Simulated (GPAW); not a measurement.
## TlBr (Pm-3m): changed settings of a GW run in GPAW

A base run on TlBr (Pm-3m), then changed inputs.

Method: PBE and many-body steps on it, plane waves, in GPAW 26.7.0.

## 1. The structure

The structure is cubic, space group Pm-3m (No. 221). Conventional cell: a = 3.980 Å, b = 3.980 Å, c = 3.980 Å, α = 90.00°, β = 90.00°, γ = 90.00°. Tl has 8 Br at 3.45 Å nearest. Nearest to Br lie 8 Tl at 3.45 Å. Farther neighbours and most contacts between anions are not listed.

Coordinates:

```cif
data_structure
_symmetry_space_group_name_H-M 'P 1'
_symmetry_Int_Tables_number 1
_cell_length_a 3.9800
_cell_length_b 3.9800
_cell_length_c 3.9800
_cell_angle_alpha 90.000
_cell_angle_beta 90.000
_cell_angle_gamma 90.000
_cell_volume 63.04
loop_
_atom_site_label
_atom_site_type_symbol
_atom_site_fract_x
_atom_site_fract_y
_atom_site_fract_z
_atom_site_occupancy
Tl1 Tl 0.00000 0.00000 0.00000 1
Br2 Br 0.50000 0.50000 0.50000 1
```

The cell and positions come from the Crystallography Open Database and are kept as given unless a step says otherwise. Spin-orbit coupling is left out unless a step names it.

## 2. Base

This step: GPAW 26.7.0; G0W0 on PBE, plane waves, PAW.

G0W0 replaces the xc potential by the self-energy, built once from these orbitals. Only a window of levels is corrected, while the sums run over the empty bands that the input names.

The input, run.py:

```python
import json
import numpy as np
from gpaw.mpi import world
from gpaw.response.g0w0 import G0W0

gw = G0W0('full.gpw',
    filename='gw',
    kpts=[0, 4],
    bands=(8, 12),
    ecut=100,
    nbands=143,
    integrate_gamma='WS',
    mpa={'npoles': 4, 'wrange': [0, 40], 'varpi': 20.0, 'eta0': 0.01, 'eta_rest': 1.0, 'alpha': 1})
gw.calculate()
res = {mode: {k: v for k, v in r.items() if k != 'sigma_eskwn'}
       for mode, r in gw.all_results.items()}

if world.rank == 0:
    with open('result.json', 'w') as f:
        json.dump(res, f, default=lambda x: x.tolist())
```

Command:

```bash
> mpirun -n 4 gpaw python run.py
```

Numbers of over 12 decimals in the logs are rounded to 6 here.

Output:

```text
Using integrator: PointIntegrator
FrequencyGridDescriptor(from 0.000+0.010j to 40.000+20.000j eV, 8 points)
Nonperiodic BCs:  [False False False]
Using integrator: PointIntegrator
FrequencyGridDescriptor(from 0.000+0.010j to 40.000+20.000j eV, 8 points)
Nonperiodic BCs:  [False False False]
  ___  _ _ _
 |   || | | |
 | | || | | |
 |__ ||_____|
 |___|

BZ k-points: Symmetries present (total): 48

  [... matrices ...]
64 k-points: 4 x 4 x 4 Monkhorst-Pack grid + [1/8,1/8,1/8]
10 k-points in the irreducible part of the Brillouin zone
       k-points in crystal coordinates                weights
   0:     0.00000000    0.00000000    0.00000000          1/64
   1:     0.25000000    0.00000000    0.00000000          6/64
   2:     0.25000000    0.25000000    0.00000000         12/64
   3:     0.25000000    0.25000000    0.25000000          8/64
   4:     0.50000000    0.00000000    0.00000000          3/64
   5:     0.50000000    0.25000000    0.00000000         12/64
   6:     0.50000000    0.25000000    0.25000000         12/64
   7:     0.50000000    0.50000000    0.00000000          3/64
   8:     0.50000000    0.50000000    0.25000000          6/64
   9:     0.50000000    0.50000000    0.50000000          1/64

Distributing spins, k-points and bands (1 x 2 x 4) over 4 processes
Number of blocks: 1

Quasi particle states:
k-points (IBZ indices): [0, 4]
Band range: (8, 12)
  [... matrices ...]
Computational parameters:
Plane wave cut-off: 100 eV
Number of bands: 143
Coulomb cutoff: None
Broadening: 0.1 eV

fxc modes: GW
Kernel: RPA
Using multipole approximation:
  Number of poles: 4
  Energy range: Re(E[-1]) = 1.470 Hartree
  Imaginary range: Im(E[-1]) = 0.735 Hartree
  Imaginary shift: Im(E[1]) = 0.037 Hartree
  Imaginary Origin shift: Im(E[0])= 0.000 Hartree
Summing all q:

Calculating screened Coulomb potential
No Coulomb truncation
FrequencyGridDescriptor(from 0.000+0.010j to 40.000+20.000j eV, 8 points)
Removing empty qpoint cache files...

Calculating chi0 body with:
    Ground state adapter containing:
    Number of spins: 1
    Number of kpoints: 64
    Number of irreducible kpoints: 10
    Number of completely occupied states: 10
    Number of partially occupied states: 10
    Occupied states memory: 1.220703125 M / cpu

    Linear response parametrization:
    q_c: [0.0, 0.0, 0.0]
    Number of frequency points: 8
    Planewave cutoff: 100.0
    Number of bands: 143
    Number of planewaves: 147
    Broadening (eta): 1e-06
    comm.size: 4
    kncomm.size: 4
    blockcomm.size: 1

    Memory estimate of potentially large arrays:
        chi0_wGG: 2.637817 M / cpu
Integrating chi0 body.

Symmetries of q_c:
    Direct symmetries (Uq -> q): 48
    Indirect symmetries (TUq -> q): 0
In total 48 allowed symmetries.

  [... matrices ...]
10 groups of equivalent kpoints. 84.375% reduction.

Integral kind: response function
Integrating chi0 head and wings.

Symmetries of q_c:
    Direct symmetries (Uq -> q): 48
    Indirect symmetries (TUq -> q): 0
In total 48 allowed symmetries.

  [... matrices ...]
10 groups of equivalent kpoints. 84.375% reduction.

Integral kind: response function wings

Calculating chi0 body with:
    Ground state adapter containing:
    Number of spins: 1
    Number of kpoints: 64
    Number of irreducible kpoints: 10
    Number of completely occupied states: 10
    Number of partially occupied states: 10
    Occupied states memory: 1.220703125 M / cpu

    Linear response parametrization:
[... the further q-points ...]

Results:
f:      Occupation numbers
eps:     KS-eigenvalues [eV]
vxc:     KS vxc [eV]
exx:     Exact exchange [eV]
sigma:   Self-energies [eV]
dsigma:  Self-energy derivatives
Z:       Renormalization factors
qp:      QP-energies [eV]

k-point 0 (0): (0.000, 0.000, 0.000)                GW
band       f     eps     vxc     exx   sigma  dsigma       Z      qp
                                                                   GW
   8   1.000   1.839 -15.021 -18.730   2.597  -0.348   0.742   1.013
   9   1.000   1.839 -15.021 -18.730   2.597  -0.348   0.742   1.013
  10   0.000  10.163  -9.274  -5.135  -4.000  -0.264   0.791  10.273
  11   0.000  10.163  -9.274  -5.135  -4.000  -0.264   0.791  10.273

k-point 1 (4): (0.500, 0.000, 0.000)                GW
band       f     eps     vxc     exx   sigma  dsigma       Z      qp
                                                                   GW
   8   1.000   2.341 -16.115 -19.673   2.509  -0.336   0.748   1.555
   9   1.000   3.171 -16.654 -18.881   1.394  -0.295   0.772   2.528
  10   0.000   4.983 -10.224  -6.880  -3.078  -0.234   0.810   5.198
  11   0.000   8.878 -11.053  -6.604  -3.825  -0.274   0.785   9.368
```

Elapsed: 46 s, on 4 MPI ranks of Arm Neoverse V2, shared host; peak memory 1.2 GiB; 3 min of CPU time.

Numbers from this step:

```yaml
g0w0_gap_on_the_points_computed: 2.670 eV
least_direct_g0w0_gap_on_the_computed_points: 2.670 eV
z_at_the_valence_top: 0.7723
z_at_the_conduction_bottom: 0.8103
starting_gap_on_the_mesh: 1.811 eV
k_of_the_valence_top: 0.5, 0, 0
k_of_the_conduction_bottom: 0.5, 0, 0
```

The gap on the mesh goes from 1.81 eV to 2.67 eV, a correction of +0.86 eV.

## 3. Number of poles

run.py: that of step 2 with these lines changed.

```diff
@@ -12,3 +12,3 @@
     integrate_gamma='WS',
-    mpa={'npoles': 4, 'wrange': [0, 40], 'varpi': 20.0, 'eta0': 0.01, 'eta_rest': 1.0, 'alpha': 1})
+    mpa={'npoles': 2, 'wrange': [0, 30], 'varpi': 20.0, 'eta0': 0.01, 'eta_rest': 1.0, 'alpha': 1})
 gw.calculate()
```

Command:

```bash
> mpirun -n 4 gpaw python run.py
```

Output:

```text
Using integrator: PointIntegrator
FrequencyGridDescriptor(from 0.000+0.010j to 30.000+20.000j eV, 4 points)
Nonperiodic BCs:  [False False False]
Using integrator: PointIntegrator
FrequencyGridDescriptor(from 0.000+0.010j to 30.000+20.000j eV, 4 points)
Nonperiodic BCs:  [False False False]
  ___  _ _ _
 |   || | | |
 | | || | | |
 |__ ||_____|
 |___|

BZ k-points: Symmetries present (total): 48

  [... matrices ...]
64 k-points: 4 x 4 x 4 Monkhorst-Pack grid + [1/8,1/8,1/8]
10 k-points in the irreducible part of the Brillouin zone
       k-points in crystal coordinates                weights
   0:     0.00000000    0.00000000    0.00000000          1/64
   1:     0.25000000    0.00000000    0.00000000          6/64
   2:     0.25000000    0.25000000    0.00000000         12/64
[...]
8:     0.50000000    0.50000000    0.25000000          6/64
   9:     0.50000000    0.50000000    0.50000000          1/64

Distributing spins, k-points and bands (1 x 2 x 4) over 4 processes
Number of blocks: 1

Quasi particle states:
k-points (IBZ indices): [0, 4]
Band range: (8, 12)
  [... matrices ...]
Computational parameters:
Plane wave cut-off: 100 eV
Number of bands: 143
Coulomb cutoff: None
Broadening: 0.1 eV

fxc modes: GW
Kernel: RPA
Using multipole approximation:
  Number of poles: 2
  Energy range: Re(E[-1]) = 1.102 Hartree
  Imaginary range: Im(E[-1]) = 0.735 Hartree
  Imaginary shift: Im(E[1]) = 0.037 Hartree
  Imaginary Origin shift: Im(E[0])= 0.000 Hartree
Summing all q:

Calculating screened Coulomb potential
No Coulomb truncation
FrequencyGridDescriptor(from 0.000+0.010j to 30.000+20.000j eV, 4 points)
Removing empty qpoint cache files...

Calculating chi0 body with:
    Ground state adapter containing:
    Number of spins: 1
[...]
q_c: [0.0, 0.0, 0.0]
    Number of frequency points: 4
    Planewave cutoff: 100.0
    Number of bands: 143
    Number of planewaves: 147
    Broadening (eta): 1e-06
    comm.size: 4
    kncomm.size: 4
    blockcomm.size: 1

    Memory estimate of potentially large arrays:
        chi0_wGG: 1.318909 M / cpu
Integrating chi0 body.

Symmetries of q_c:
    Direct symmetries (Uq -> q): 48
    Indirect symmetries (TUq -> q): 0
In total 48 allowed symmetries.

  [... matrices ...]
10 groups of equivalent kpoints. 84.375% reduction.

Integral kind: response function
Integrating chi0 head and wings.

Symmetries of q_c:
    Direct symmetries (Uq -> q): 48
    Indirect symmetries (TUq -> q): 0
In total 48 allowed symmetries.

  [... matrices ...]
10 groups of equivalent kpoints. 84.375% reduction.

Integral kind: response function wings

Calculating chi0 body with:
    Ground state adapter containing:
    Number of spins: 1
    Number of kpoints: 64
    Number of irreducible kpoints: 10
    Number of completely occupied states: 10
    Number of partially occupied states: 10
    Occupied states memory: 1.220703125 M / cpu

[... the further q-points ...]

Results:
f:      Occupation numbers
eps:     KS-eigenvalues [eV]
vxc:     KS vxc [eV]
exx:     Exact exchange [eV]
sigma:   Self-energies [eV]
dsigma:  Self-energy derivatives
Z:       Renormalization factors
qp:      QP-energies [eV]

k-point 0 (0): (0.000, 0.000, 0.000)                GW
band       f     eps     vxc     exx   sigma  dsigma       Z      qp
                                                                   GW
   8   1.000   1.839 -15.021 -18.730   2.725  -0.309   0.764   1.087
   9   1.000   1.839 -15.021 -18.730   2.725  -0.309   0.764   1.087
  10   0.000  10.163  -9.274  -5.135  -4.032  -0.236   0.809  10.250
[...]
k-point 1 (4): (0.500, 0.000, 0.000)                GW
band       f     eps     vxc     exx   sigma  dsigma       Z      qp
                                                                   GW
[...]
10   0.000   4.983 -10.224  -6.880  -3.041  -0.220   0.819   5.231
  11   0.000   8.878 -11.053  -6.604  -3.742  -0.240   0.806   9.448
```

The job ended after 30 s (4 MPI ranks; peak memory 1.1 GiB; 2 min of CPU time).

This step gave:

| Quantity | Value |
| --- | --- |
| G0W0 gap on the points computed | 2.533 eV |
| least direct G0W0 gap on the computed points | 2.533 eV |
| Z at the valence top | 0.7852 |
| Z at the conduction bottom | 0.8194 |
| starting gap on the mesh | 1.811 eV |
| k of the valence top | 0.5, 0, 0 |
| k of the conduction bottom | 0.5, 0, 0 |

Against G0W0 in GPAW (4×4×4 mesh, 143 bands, screening to 100 eV, multipole), the gap moves by −0.137 eV.

## 4. The runs together

Times are wall times on 4 MPI ranks of Arm Neoverse V2, shared host, good to a factor of about two.

```tsv
run	mesh	bands	screening cutoff (eV)	DFT gap (eV)	gap on the mesh (eV)	direct (eV)	time
base	4×4×4	143	100	1.811	2.670	2.670	46 s
number of poles	4×4×4	143	100	1.811	2.533	2.533	30 s
```

## 5. Results

| Item | Value |
| --- | --- |
| base | 2.670 eV |
| number of poles | 2.533 eV |
| known limits | not at the basis limit; no spin-orbit coupling; coarse k mesh |

**Reading.** Number of poles: −0.137 eV against base. Bands and cutoff are finite, so the gap is not at the basis limit. The miss can reach some tenths of an eV and take either sign; the mesh is an error of its own. These stock PAW sets were not made for GW; the filled d or f shell of Br lies in the frozen core, which bears on start and correction. In the G0W0 runs levels were corrected at 2 k points alone, so a gap called «on the mesh» is the least over those, and an edge elsewhere would be missed. The 4×4×4 mesh is coarse for this cell, which bears on the long-range parts of exchange and screening. Where an edge is built on 6p states of lead, bismuth or thallium, scalar-relativistic gaps usually stand too wide, by a few tenths to over one eV. The many-body steps are scalar-relativistic: spin-orbit coupling is not in them.

[Paths, hosts, dates, memory and timing lines, banners, echoed tables and standing remarks are left out of the program output.]

[Logs are printed without paths, hosts, clocks, repeated set-up lines and the standing remarks that a program may print on its own settings, such as how far it seeks lower states.]

[Runs of the session that timed out or met a known fault of the program may be left out.]

[Hosts, paths, dates, database ids (printed as entryN), source tags and the programs' standing remarks are cut or masked in the printed files.]
